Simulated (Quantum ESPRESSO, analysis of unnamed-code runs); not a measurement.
Computed results, one entry a study.

**MgB2C2 (Pnnm):H_i (+1), modes by finite differences (Quantum ESPRESSO)**

The cell holds 41 atoms: 8 Mg, 16 B, 16 C and 1 H. Its edges and angles: a = 8.525 Å, b = 8.525 Å, c = 5.532 Å, α = 90.0°, β = 90.0°, γ = 65.6°. It derives from MgB2C2. Nearest the centre at fractional (0.270, 0.685, 0.252): H41 at 0.66 Å, C14 at 1.78 Å, C16 at 2.02 Å, B31 at 2.07 Å, B11 at 2.08 Å, B5 at 2.21 Å, C37 at 2.32 Å, C17 at 2.34 Å. The cell carries charge +1.

| Quantity | Value |
| --- | --- |
| method | Quantum ESPRESSO plane-wave DFT, PBEsol, GBRV 1.5 PBEsol potentials; relaxation of all atoms of a defect supercell at fixed charge in a uniform background (and 2 further levels or steps) |
| program | Quantum ESPRESSO 7.5 and analysis of the unnamed code runs 0.2.0 |
| settings of one run | cutoff 612.256 eV, 104 bands, valence B: 3.0, H: 1.0, C: 4.0, Mg: 10.0 e, potential kinds B: us, H: us, C: us, Mg: us |
| cost | 25 runs, 10 min in all on 4 MPI ranks of Arm Neoverse V1, shared host (the runs of this entry) |
| notes | The cell carries charge +1 in a uniform background. Limits: harmonic modes at zero temperature, one cell at the zone centre, and PBEsol’s own bond lengths, which move frequencies by a few per cent; hydrogen in a bridge or a short hydrogen bond is strongly anharmonic, and modes on the outer displaced atoms depend on the cut. |
| atoms displaced | 4 |
| highest modes | 2715, 1016, 972, 924 cm⁻¹ |
| highest mode lies on | H41, share 0.93 |

The highest mode lies at 2715 cm⁻¹, with a share of 0.93 on H41. In the relaxed cell the nearest neighbours of H41 are C14 at 1.14 Å, B29 at 2.05 Å and B9 at 2.05 Å.

[Hosts, paths, dates, database ids (printed as entryN), source tags and the programs' standing remarks are cut or masked in the printed files.]
